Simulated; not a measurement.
# Charge state −2 of Cs_B in BP (F-43m), part 2 of 2

Wanted: the geometry of Cs_B at charge −2 in BP (F-43m), and the states that it brings. We take a cell of 54 host atoms with 1 B taken out and 1 Cs put in.

Plane-wave PAW DFT, r2SCAN; relaxation and single points of a defect supercell at fixed charge in a uniform background.

So far: Set-up; Geometry, r2SCAN.

## (3) Single point

Level of this step: plane-wave PAW DFT, r2SCAN; single point of a charged defect supercell on the structure relaxed with r2SCAN; PAW set soft_1.

This run also reports how far each state near the gap is spread, and the spin density at the nuclei.

File qm2_M2.point/input.yaml:

```yaml
crystal:
  checkpoint: "../qm2_M2.relax.run"
  host: checkpoint
total_charge: -2
basis:
  ecutwfc: 500
  xc_grid: 2
hamiltonian:
  xc: r2scan
  pseudopotentials: { kind: paw, paw: { folder: soft_1 } }
kpoints:
  mp_grid: { grid: [2, 2, 2], shift: [0.5, 0.5, 0.5] }
magnetization:
  spin_polarized: true
  initial_magnetization: 2
  spin_locking: { lock_magnetization: hard }
scf:
  occupations: { method: fixed }
  max_iter: 80
output:
  forces: true
  eigenvalues: true
  charged_corrections:
    epsilon: 9.31
    static_epsilon: 9.42
    defect_position: [0.666667, 0.333333, 0.666667]
  eigenstates: { localisation: true }
  populations: true
  efg: {}
  band_densities: [{ bands: [v1, v1] }, { bands: [c1, c1] }]
  write_density: true
  write_potential: true
  volumetric_format: npy
  elf: true
checkpoint:
  read: "../qm2_M2.relax.run"
  write: "../qm2_M2.point.run"
  compress: false
  write_wavefunctions: false
  write_every: 100000
```

Launch:

```console
$ dft run input.yaml --threads 4 --pin off --max-ram 7536MiB --backend cpu --events-out ev --progress --plain --runs-dir out
```

Numbers of over 12 decimals in the logs are rounded to 6 here.

The log of the run:

```text
[...]
crystal.checkpoint: the structure is that of <dir>, a `relax` run, at its step 11: its result, under r2scan at a charge of -2 e; 54 atoms read, 0 with a starting moment; crystal.structure_sha256 for this input is
Cs: output.efg is read without spin–orbit coupling, which moves field gradients at and beside such atoms by some per cent and up to a factor of two; PAW files take it under magnetization.noncollinear and magnetization.spin_orbit
[...]
Crystal: 54 atoms, lattice volume = 630.129 Å³
Basis set: ecut = 500 eV, 16049 PW (Γ), exchange–correlation on 144×144×144 points (8 copies of the dense FFT grid, shifted against one another)
Bands: 167, of which v1, the nominal top of the filled ones, is band 112 counted from 1 (111 counted from 0)
Symmetry: 1 space group operations
[...]
k-points: 4 of 8 (time reversal used)
[...]
Stability of the state it starts from, as read at its close in the collinear treatment: not read, because the mixer in use, unlike msr1, does not test its closes by its own steps (another_mixer); its run was given moments
Starting moments: Σ|m| = 2 μB on 54 of 54 sites; this step starts from the density that it was given
[...]
SCF iter   1: F=—  HF=-30245.771459 eV  |F-HF|=—  |Δ(HF+E_count)|=         —  Δρ=2.64e-7 (↑2.64e-7 ↓2.62e-7)  dr2=1.36e-9  dr2_τ=8.56e-12  dr2_m=2.68e-12  M=2.000 μB ∫|m|=2.049 μB  β_m=1.20  ethr=1.92e-12  ⟨swp⟩=3.5  Hψ=3137  notcnv=0
[...]
SCF iter   2: F=-30245.771459 eV  HF=-30245.771459 eV  |F-HF|=3.02e-10  |Δ(HF+E_count)|=  2.33e-10  Δρ=1.99e-7 (↑1.99e-7 ↓1.98e-7)  dr2=7.46e-10  dr2_τ=4.93e-12  dr2_m=4.40e-13  M=2.000 μB ∫|m|=2.049 μB  ethr=1.00e-12  ⟨swp⟩=7.0  Hψ=5260  notcnv=0
SCF 1 converged in 2 iterations: F = -30245.771459 eV  dr2 = 7.46e-10
[...]
this state was not tested for a lower state beside it, because the mixer in use, unlike msr1, does not test its closes by its own steps (another_mixer; see scf.mixing.algorithm and scf.lower_state_search)
SCF converged after 2 iterations
Magnetization: 2.0000 μB (113.0000 up, 111.0000 down)
Absolute magnetization: 2.0496 μB (∫|ρ↑−ρ↓|, with the PAW one-centre terms)
[...]
Per-site moments (μB) at R_I (Å): [(0.00423467, 0.808850), (0.014760, 0.798367), (0.00706358, 0.809679), [... 51 left out ...]
Free energy (F): -30245.771459 eV
[...]
Internal energy: -30245.771459 eV  (E = F + TS)
E sigma→0 (E₀):  -30245.771459 eV
Fermi energy:    11.195942 (↑ 11.592988, ↓ 10.798896) eV
[...]
--- Forces (eV/Å), atoms counted from 1 ---
  atom   1  B      0.00069926     0.00058523    -0.00053859
  atom   2  P     -0.00287133     0.00777803    -0.00077591
  [... 19 atoms left out ...]
  atom  22  P      0.01193373     0.00337147     0.00819093
  [... 1 atom left out ...]
  atom  24  P     -0.00060198    -0.00562020     0.00063323
  [... 3 atoms left out ...]
  atom  28  P     -0.00393874    -0.00137809    -0.00547852
  [... 6 atoms left out ...]
  atom  35  B      0.00057182     0.00104424    -0.00267190
  [... 4 atoms left out ...]
  atom  40  P     -0.00506365    -0.00402511    -0.00090537
  atom  41  B     -0.00480086    -0.00319547    -0.00269385
  [... 3 atoms left out ...]
  atom  45  B     -0.00372957    -0.00142294    -0.00048516
  [... 1 atom left out ...]
  atom  47  Cs    -0.00454410    -0.00244801    -0.00187034
  [... 3 atoms left out ...]
  atom  51  B     -0.00106695     0.00127775     0.00219935
  [... 1 atom left out ...]
  atom  53  B      0.00010402    -0.00294739     0.00153415
  [... 1 atom left out ...]
  max |Σ_I F_I| component: 1.64e-3 eV/Å
--- PAW observables at the nuclei: V_zz in 10²¹ V/m², potentials from the cell's mean, atoms counted from 1 ---
  [... 42 lines on atoms farther from the defect left out ...]
  atom  22  P  V_zz =    -6.528127   η = 0.0776   by run symmetry: allowed
            electrostatic potential = -1496.942630 V   contact ρ = 16085.842283 e/Å³   contact ρ_s (e/Å³): all electrons +0.380312, valence +0.362434
  [... 2 lines on atoms farther from the defect left out ...]
  atom  24  P  V_zz =    -6.742038   η = 0.0596   by run symmetry: allowed
[...]
atom  28  P  V_zz =    -6.733792   η = 0.0601   by run symmetry: allowed
[...]
atom  35  B  V_zz =    -0.272585   η = 0.7449   by run symmetry: allowed
[...]
atom  40  P  V_zz =    -0.805599   η = 0.0047   by run symmetry: allowed
[...]
atom  41  B  V_zz =    -0.468029   η = 0.4462   by run symmetry: allowed
[...]
atom  45  B  V_zz =    -0.469008   η = 0.4435   by run symmetry: allowed
[...]
atom  47  Cs V_zz =    +4.889782   η = 0.2229   by run symmetry: allowed
[...]
atom  51  B  V_zz =    -0.475523   η = 0.4062   by run symmetry: allowed
[...]
atom  53  B  V_zz =    -0.435353   η = 0.4646   by run symmetry: allowed
[...]
--- Charged-cell corrections in eV (Makov–Payne, q = -2.000 e, ε = 9.310 of the electrons, 9.420 with the ions) ---
[...]
E_corr1          = +1.042146  (monopole, q²α_M/2εL)
  F Makov-Payne    = n/a  (the rows are of the electrons' constant alone; dft place-levels tells what screens the charge)
[...]
--- Band table (eV; the first three rows and the last of 8) ---
[...]
[... further k-points left out ...]
--- Löwdin populations: 54 sites ---
  site symbol       q [e]    m [muB]
     0      B      3.6693     0.0143
     1      P      4.2466     0.0058
  [... 19 atoms left out ...]
    21      P      4.6422     0.0696
  [... 1 atom left out ...]
    23      P      4.6477     0.0749
  [... 3 atoms left out ...]
    27      P      4.6475     0.0751
  [... 6 atoms left out ...]
    34      B      3.7239     0.0788
  [... 4 atoms left out ...]
    39      P      4.5358     0.3655
    40      B      3.7560     0.0459
  [... 3 atoms left out ...]
    44      B      3.7559     0.0459
  [... 1 atom left out ...]
    46     Cs      7.9919     0.0216
  [... 3 atoms left out ...]
    50      B      3.7465     0.0269
  [... 1 atom left out ...]
    52      B      3.7466     0.0291
  [... 1 atom left out ...]
  spilling = 0.011246 (of n_electrons = 224.000000)
--- Band densities, each state counted as filled ---
  window                                       electrons  max residual (eV)  cut levels
  bands: [v1, v1]                    1.000000 + 1.000000             7.0e-6           0
  bands: [c1, c1]                    1.000000 + 1.000000             8.2e-6           0
```

Run time: 53 s. Hardware: 4 threads of Arm Neoverse V2, shared host; peak memory 3.1 GiB.

States next to the filling edge at the first k-point, on the run's own zero (eigenstates.tsv). The participation number counts the atoms that a state is spread over, of 54; bands count from 0.

| spin | band | energy (eV) | occupation | participation | largest share on | share |
| --- | --- | --- | --- | --- | --- | --- |
| down | 105 | 8.643 | 1.00 | 39.0 | B51 | 0.05 |
| down | 106 | 9.123 | 1.00 | 47.0 | P24 | 0.04 |
| down | 107 | 9.127 | 1.00 | 46.8 | P28 | 0.04 |
| down | 108 | 9.165 | 1.00 | 16.6 | P40 | 0.13 |
| down | 109 | 10.076 | 1.00 | 12.8 | P22 | 0.24 |
| down | 110 | 10.283 | 1.00 | 21.7 | P24 | 0.11 |
| down | 111 | 10.543 | 0.00 | 19.0 | P40 | 0.18 |
| down | 112 | 11.546 | 0.00 | 49.3 | B39 | 0.03 |
| down | 113 | 11.549 | 0.00 | 48.6 | P40 | 0.04 |
| down | 114 | 11.689 | 0.00 | 49.5 | P14 | 0.04 |
| down | 115 | 11.871 | 0.00 | 44.5 | P48 | 0.04 |
| up | 107 | 9.061 | 1.00 | 42.8 | P24 | 0.06 |
| up | 108 | 9.082 | 1.00 | 46.8 | P28 | 0.04 |
| up | 109 | 9.958 | 1.00 | 11.8 | P22 | 0.25 |
| up | 110 | 10.117 | 1.00 | 25.4 | P40 | 0.12 |
| up | 111 | 10.165 | 1.00 | 21.7 | P28 | 0.11 |
| up | 112 | 11.447 | 1.00 | 48.6 | P40 | 0.04 |
| up | 113 | 11.496 | 0.00 | 49.3 | B39 | 0.03 |
| up | 114 | 11.628 | 0.00 | 49.8 | P14 | 0.03 |
| up | 115 | 11.798 | 0.00 | 44.5 | P48 | 0.03 |
| up | 116 | 11.827 | 0.00 | 44.0 | P48 | 0.04 |
| up | 117 | 12.031 | 0.00 | 43.8 | P48 | 0.05 |

Under r2SCAN at the first k-point of a 2×2×2 shifted mesh, the highest filled state is spin up, spread over 49 of 54 atoms, and the lowest empty one, 0.90 eV below it, is spin down, spread over 19 of 54 atoms.

Löwdin populations of the atoms near the centre, and their excess over far atoms of the same element, which can also hold differences between inequivalent host sites (the log counts sites from 0):

| atom | distance from the centre (Å) | electrons | excess |
| --- | --- | --- | --- |
| Cs47 | 0.07 | 7.992 | - |
| P40 | 2.67 | 4.536 | 0.255 |
| P28 | 2.78 | 4.647 | 0.366 |
| P24 | 2.79 | 4.648 | 0.366 |
| P22 | 2.80 | 4.642 | 0.361 |
| B45 | 3.24 | 3.756 | 0.088 |
| B51 | 3.24 | 3.746 | 0.079 |
| B41 | 3.24 | 3.756 | 0.089 |

The largest moments in the atoms' spheres: P40 0.11, B29 0.04, B35 0.04, B25 0.04, Cs47 0.03, P28 0.02 μB.

Contact couplings A = (2/3) μ0 ge μB gN μN ρs / (2S h), for each element's most abundant magnetic isotope:

| atom | isotope | distance from the centre (Å) | contact spin density (e/Å³) | A (MHz) |
| --- | --- | --- | --- | --- |
| P40 | 31P | 2.67 | 1.76 | 236.2 |
| P4 | 31P | 4.93 | 1.10 | 148.2 |
| P34 | 31P | 4.94 | 0.690 | 92.6 |
| P20 | 31P | 4.94 | 0.689 | 92.5 |
| P32 | 31P | 4.93 | 0.612 | 82.1 |
| P28 | 31P | 2.78 | 0.567 | 76.1 |
| P24 | 31P | 2.79 | 0.566 | 75.9 |
| P38 | 31P | 3.75 | 0.484 | 64.9 |
| P52 | 31P | 3.75 | 0.483 | 64.9 |
| P2 | 31P | 4.93 | 0.452 | 60.7 |

Spin density in the ac plane at fractional y = 0.333, through the centre, with atoms of B and Cs within 0.45 Å of it.

Values in units of 1e-2 e/Å³, 13 rows by 16 columns, each cell a mean:
```
 0.1  0.2  0.2  0.2  0.2  1.0  1.0  0.3  0.2  0.3  0.5  0.6  0.3  0.3  0.1  0.0
 0.2  0.2  0.3  0.2  0.3  0.5  0.6  0.2  0.0  0.2  0.4  0.3  0.1  0.2  0.6  0.3
 0.1  0.2  0.3  0.3  0.2  0.7  0.5  0.4  0.4  0.2  0.2  0.2  0.1  0.1  0.7  0.6
 0.1  0.3  0.1  1.1  1.6  1.7  1.5  0.6  1.0  0.7  0.0  0.3  0.0  0.1  0.3  0.7
 1.0  2.7  1.3  0.3  3.4  2.4  1.5  0.6  0.3  0.4 -0.1  0.4  0.2  0.7  0.9  0.3
 0.0  0.9  2.1  0.8  0.5  1.3  0.4  0.3  0.3  0.2  0.2  0.5  0.2  0.9  2.1  0.7
 0.4  0.5  0.2  0.6  0.1  0.1  0.3  0.6  0.6  0.4  0.3  0.3  0.1  0.2  1.0  0.7
 0.5  0.6  0.3  0.3  0.3  0.1  0.2  0.4  0.5  0.5  0.8  0.7  0.3  0.1  0.2  0.5
 1.3  1.6  0.6  0.4  0.4  0.2  0.2  0.2  0.5  0.8  0.9  0.9  0.4  0.4  0.6  0.5
 0.6  2.6  2.3  1.0  0.4  0.2  0.3  0.2  0.4  0.6  0.8  0.6  0.3  0.4  1.0  0.5
 0.1  0.4  0.3 -0.3  0.3  0.2  0.3  0.3  0.6  0.6  0.1  0.2  0.3  0.4  0.5  0.4
 0.2  0.2  0.1  0.8  2.7  1.4  0.4  0.5  0.4  0.9  0.5  0.1  0.2  0.2  0.1  0.1
 0.3  0.3  0.2  0.7  2.6  2.0  0.5  0.6  0.4  0.5  0.7  0.2  0.2  0.2  0.1  0.1
```
Columns run along a (9.6 Å), rows up along c (9.6 Å). Atoms in or near the plane, at fractional coordinates: B at (0.00, 0.00), B at (0.00, 0.33), B at (0.00, 0.67), B at (0.33, 0.00), B at (0.33, 0.33), B at (0.33, 0.67), B at (0.67, 0.00), B at (0.67, 0.33), Cs at (0.66, 0.67).

ELF in the ac plane at fractional y = 0.333, through the centre, with atoms of B and Cs within 0.45 Å of it. It is the smooth field of the valence electrons, not physical close to the nuclei.

Ten even steps from '0' (0.03) to '9' (0.89), each cell a mean:
```
038987995138977895128987995
658996799657887788658996799
755786578754554445556886578
522357777631111221112467777
620026998620025676410036998
741014799741048999973014799
454224653453038975798203554
037656850046316971279513651
138987995148732795369723786
657996798558973379889833799
865676577547876325899723678
653247887423567742356313677
642015998511247885200003798
852003799730125898531003689
553113554443113564454224554
036545751037644650037756751
028877995138986885128987995
658996899648997799657996799
756886578745786578865786578
532357776421256777532357787
620026998410014899620026999
730014898632223689841003799
443214554455445554554213554
037656740048766861037656750
```
Columns run along a (9.6 Å), rows up along c (9.6 Å). Atoms in or near the plane, at fractional coordinates: B at (0.00, 0.00), B at (0.00, 0.33), B at (0.00, 0.67), B at (0.33, 0.00), B at (0.33, 0.33), B at (0.33, 0.67), B at (0.67, 0.00), B at (0.67, 0.33), Cs at (0.66, 0.67).

Valence density in the ac plane at fractional y = 0.333, through the centre, with atoms of B and Cs within 0.45 Å of it. It is the smooth field of the valence electrons, not physical close to the nuclei.

Ten even steps from '_' (-0.1 e/Å³) to '@' (1.1 e/Å³), each cell a mean:
```
++****++====++****++****++====++****++****++====++****
++++++****++++****++======------======++++****++++****
------==++++++++++--::::::::::::::::::::--==++++++++++
::....::--==++++==--........::::::::......::--==++++==
--........--++**++--........--==++==::........--++**++
==::......::==****==::....::==%%@@@@##==......::==****
**==::....::==****++--::..::++@@%%++%%%%==......--++**
==**++--::--==**++==++--::..--%%%%____%%%%--....--++++
++**##++++==++##**++**++--::::++@@**::**@@++::::--++**
**++++****++******++****++--::::++%%@@@@@@++::::--==**
++==--==++++++++++----======--::::==**##**==::::--==++
==--::::--==++++==--::::--====--::::::::::::..::--====
==--......--++**++--....::--======::............--==++
++--::....::==****==::....::--++++==--..........--++**
**==::....::--++**++==::....::==****++--::....::--++**
==**==--::--==++++==++==--::--==**++==++==--::--==++++
++****++====++****++****++====++**##++****++++==++****
++++******++++****++++++****++++******++******++++****
------==++++++++++------==++++++++++==----==++++++++++
::::..::--++**++==--::..::--==++**==--::..::--==++++==
--........--++**++--......::--++**++--........--++**++
==::......::==****==::::..::::==****==::......::==****
++--::....::==******==----::--==**##**==::....::--++**
==++==--::--==**++==**++======++**++==++==--::--==++++
```
Columns run along a (9.6 Å), rows up along c (9.6 Å). Atoms in or near the plane, at fractional coordinates: B at (0.00, 0.00), B at (0.00, 0.33), B at (0.00, 0.67), B at (0.33, 0.00), B at (0.33, 0.33), B at (0.33, 0.67), B at (0.67, 0.00), B at (0.67, 0.33), Cs at (0.66, 0.67).

From the caveats of place-levels on the r2SCAN run of this state at a 2×2×2 shifted mesh, each cut to its opening words:

- charge −2 (2 μB): how wide its charge is, is not read beside other atoms or cores, and a band state would take no correction
- charge −2 (2 μB): its alignment with the host at atomic sites is doubtful: the mean over the far sites moves by +0.0798 eV from their farther parts to their nearer, more than [...]
- charge −2 (2 μB): its moments are held at its close (magnetization.spin_locking), by a field of 0.452 eV a Bohr magneton, and its energy and levels are of the state that this [...]
- charge −2 (2 μB): filled levels lie above empty ones at the fixed electron count
- charge −2 (2 μB): flagged: stability check not made

## (4) Results

* charge: −2
* total moment: 2.00 μB, locked in the input
* energy over the lowest state of this charge, uncorrected: 0.83 eV
* energy gained in the first finished relaxation of this state as set up: 22.22 eV, from the randomly displaced start
* largest displacement from the ideal sites: 0.84 Å
* neighbours of Cs47: P 2.73, P 2.76, P 2.77, P 2.77, B 3.19, B 3.20, B 3.20, B 3.23, B 3.23, B 3.25, B 3.25 Å
* move of Cs47 off its site: 0.07 Å
* highest filled state at the first k-point: spin up, spread over 49 of 54 atoms
* lowest empty state at the first k-point: 0.90 eV below it, spin down, spread over 19 of 54 atoms

What this shows: At charge −2 the cell relaxes by 22.22 eV from its start (a figure that depends in part on that start) in its first finished relaxation; after the last one (r2SCAN) atoms stand up to 0.84 Å from the ideal sites; at the first k-point the highest filled state is spread over 49 of 54 atoms and the lowest empty one lies 0.90 eV below it. place-levels (r2SCAN) holds charge −2 at 0 μB (lowest) and 2 μB (0.81 eV over the lowest), and puts (−1/−2) at 1.48 eV (with band filling) above the valence top, with a gap of 1.41 eV. Another run of this charge, with another spin or start, lies 0.83 eV lower under r2SCAN at a 2×2×2 shifted mesh, so this is not the ground state. The energy fell by 22.220 eV from the randomly displaced start; against the sites as typed, P22 ends farthest off, by 0.84 Å, once the mean shift is taken out. Under r2SCAN the spin or a carrier reads as spread out; as far as it is, those hyperfine couplings shrink as the cell grows and aren't those of a centre alone. What this leaves open: r2SCAN makes the gap too small and tends to spread out bound carriers; spin–orbit coupling, which can matter with heavy atoms, is left out.

[Logs are printed without paths, hosts, clocks, repeated set-up lines and the standing remarks that a program may print on its own settings, such as how far it seeks lower states.]

[Hosts, paths, dates, database ids (printed as entryN), source tags and the programs' standing remarks are cut or masked in the printed files.]

[A defect's name tells the site on which it was built; relaxed atoms can leave that site.]

[For some hosts the program warned that the k-mesh of the response run may be too coarse for force constants and the static dielectric constant; such warnings are not shown here.]
